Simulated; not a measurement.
# ZrO2 (Pca2_1): Ti_Zr, q = 0, part 2 of 2

Aim: the structure, spin and electronic states of Ti_Zr in ZrO2 (Pca2_1) with charge 0. The model is a cell of 96 host atoms with 1 Zr taken out and 1 Ti put in.

Plane-wave PAW DFT, PBEsol; relaxation and single points of a defect supercell.

So far. Step 3 (Single point on the relaxed structure): Under PBEsol at the first k-point of a 2×2×2 shifted mesh, the highest filled state is spread over 41 of 96 atoms, and the lowest empty one, 3.16 eV above it, is spread over 2 of 96 atoms.

### Step 3. Single point on the relaxed structure (continued)

ELF in the bc plane at fractional x = 0.551, through the centre, with atoms of Zr and O and Ti within 0.45 Å of it. It is the smooth field of the valence electrons, not physical close to the nuclei.

Ten even steps from '0' (0.02) to '9' (0.81), each cell a mean:
```
74105999972000257752038998423346
10002577741000001111014764489841
00000011100012200133100112787971
00000233200146520122101222798951
00003789720157631122114774368620
00005999940035520122127997211000
00005999930111100000026997300000
00001577415886112210012443100011
62000011028888358872011000001478
96200256526887488895101343102899
99402799962552696696126998403898
98404997983001699994159999501699
75103899984000357631159998323346
10001367751000001111015763489841
00000011100012200133100112887961
00000233200146520123101222798951
00003899730157631122115874378510
00016999940024420122127997201000
00005999831332100010026997300000
10002576338888201210012443100011
62000011069559537873011000001478
97200245348778479897101233103899
99402899835895397498215898403898
98305998961110499997138999611699
```
Columns run along b (11.4 Å), rows up along c (10.1 Å). Atoms in or near the plane, at fractional coordinates: Zr at (0.87, 0.37), Zr at (0.37, 0.12), O at (0.97, 0.05), O at (0.53, 0.05), O at (0.23, 0.00), Zr at (0.87, 0.87), Ti at (0.37, 0.63), O at (0.97, 0.55), O at (0.76, 0.50), O at (0.52, 0.56), O at (0.24, 0.51).

### Step 4. One more run at this charge

The first relaxation is repeated from another random start, with a change in its input.

q0.try0/input.yaml

```yaml
crystal:
  lattice:
    - [10.51374464, 0.0, 0.0]
    - [5.25687232, 10.1001496, 0.0]
    - [0.0, 0.0, 10.14110943]
  atoms:
    - { symbol: Zr, position: [0.08243083, 0.86641349, 0.37366261] }
    - { symbol: Zr, position: [0.33243083, 0.36641349, 0.37366261] }
[... 9 atom lines left out ...]
    - { symbol: O, position: [0.45105873, 0.46502243, 0.30429929] }
[... 13 atom lines left out ...]
    - { symbol: Zr, position: [0.33243083, 0.36641349, 0.87366261] }
[... 7 atom lines left out ...]
    - { symbol: O, position: [0.5004575, 0.23094175, 0.75003859] }
[... 1 atom line left out ...]
    - { symbol: O, position: [0.45105873, 0.46502243, 0.80429929] }
[... 5 atom lines left out ...]
    - { symbol: O, position: [0.33391885, 0.46502243, 0.55429929] }
[... 36 atom lines left out ...]
    - { symbol: Ti, position: [0.55115568, 0.36641349, 0.62366261], spin: 2.0 }
[... 5 atom lines left out ...]
    - { symbol: O, position: [0.66608115, 0.53497757, 0.80429929] }
[... 1 atom line left out ...]
    - { symbol: O, position: [0.73139925, 0.26905825, 0.75003859] }
[... 4 atom lines left out ...]
    - { symbol: O, position: [0.7495425, 0.26905825, 0.50003859] }
    - { symbol: O, position: [0.54894127, 0.53497757, 0.55429929] }
[... 1 atom line left out ...]
    - { symbol: O, position: [0.51860075, 0.23094175, 0.50003859] }
    - { symbol: O, position: [0.76860075, 0.73094175, 0.50003859] }
  host:
    repeats: [2, 1, 2]
    atoms:
      - { symbol: Zr, position: [0.16486166, 0.86641349, 0.74732522] }
      - { symbol: Zr, position: [0.66486166, 0.36641349, 0.74732522] }
      # ... 22 more atoms of the perfect host
basis:
  ecutwfc: 420
  xc_grid: 2
hamiltonian:
  xc: pbesol
  pseudopotentials: { kind: paw, paw: { folder: soft_1 }, xc_functional: pbe }
kpoints:
  mp_grid: { grid: [1, 1, 1], shift: [0.25, 0.25, 0.25] }
scf:
  occupations: { method: fermi_dirac, width: 0.01 }
  max_iter: 80
output:
  forces: true
  charged_corrections:
    epsilon: [5.41, 5.73, 5.43]
    static_epsilon: [22.67, 29.02, 27.41]
    defect_position: [0.551156, 0.366413, 0.623663]
relax:
  f_tol: 0.02
  max_steps: 40
  random_displacement: { amplitude: 0.05, seed: 1776 }
magnetization:
  spin_polarized: true
  initial_magnetization: 2
```

Launch:

```sh
> dft run input.yaml --threads 8 --pin off --max-ram 22609MiB --backend cpu --events-out ev --progress --plain --runs-dir out
```

The job ended after 4.6 min (8 threads of Arm Neoverse V2, shared host; peak memory 5.3 GiB).

The change under test: free moment. Keys that steer the run, such as step limits, occupations and the start, can differ too, as the input shows.

Relaxation path:

```
step  energy less that of the first step (eV)  largest force component (eV/Å)
   1                                   0.0000                          1.5100
   2                                  -1.6172                          0.9242
   3                                  -2.1193                          0.4548
   4                                  -2.2286                          0.2835
   5                                  -2.2982                          0.2264
   6                                  -2.3064                          0.0482
   7                                  -2.3072                          0.0186
```

The atoms that moved most (Å, from the sites as typed, ahead of the random displacement):

```
atom      dx      dy      dz  length
 O93  -0.035  -0.156   0.048   0.167
 O95   0.088   0.083   0.062   0.136
 O87  -0.067   0.060  -0.078   0.119
 O36   0.015  -0.006  -0.091   0.092
Ti79  -0.048   0.066   0.033   0.088
 O91   0.006  -0.079   0.020   0.082
 O92   0.044  -0.038  -0.038   0.069
 O18   0.020   0.024  -0.052   0.060
```

With the change (free moment) the relaxation ends 0.000 eV above the first, level with it.

From the caveats of place-levels on the PBEsol run of this state at a 2×2×2 shifted mesh, each cut to its opening words:

- charge 0: its displacements don't fall off away from the defect: farther atoms stand 0.011 Å off the host's places

The relaxation ends 24 meV an atom lower than the displaced start, with a largest force component of 0.019 eV/Å. The starting moments have collapsed: the run ends non-magnetic.

### Step 5. Results

| Property | Result |
| --- | --- |
| charge | 0 |
| total moment | none, the run has no spin polarisation |
| energy gained in the first finished relaxation of this state as set up | 2.36 eV, from the randomly displaced start |
| largest displacement from the ideal sites | 0.17 Å |
| neighbours of Ti79 | O 1.86, O 2.00, O 2.03, O 2.04, O 2.05, O 2.25 Å |
| move of Ti79 off its site | 0.09 Å |
| highest filled state at the first k-point | spread over 41 of 96 atoms |
| lowest empty state at the first k-point | 3.16 eV above it, spread over 2 of 96 atoms |

What this shows: At charge 0 the cell relaxes by 2.36 eV from its start (a figure that depends in part on that start) in its first finished relaxation; after the last one (PBEsol) atoms stand up to 0.17 Å from the ideal sites; at the first k-point the highest filled state is spread over 41 of 96 atoms and the lowest empty one lies 3.16 eV above it. place-levels (PBEsol) holds charge 0 at 0 μB, and puts (0/−1) at 3.24 eV above the valence top, with a gap of 3.86 eV. The energy fell by 2.361 eV from the randomly displaced start; against the sites as typed, O93 ends farthest off, by 0.17 Å, once the mean shift is taken out. With the change (free moment) the relaxation ends 0.000 eV above the first, level with it. Limits: PBEsol makes the gap too small and tends to spread out bound carriers.

[Logs are printed without paths, hosts, clocks, repeated set-up lines and the standing remarks that a program may print on its own settings, such as how far it seeks lower states.]

[Hosts, paths, dates, database ids (printed as entryN), source tags and the programs' standing remarks are cut or masked in the printed files.]

[A defect's name tells the site on which it was built; relaxed atoms can leave that site.]

[For some hosts the program warned that the k-mesh of the response run may be too coarse for force constants and the static dielectric constant; such warnings are not shown here.]
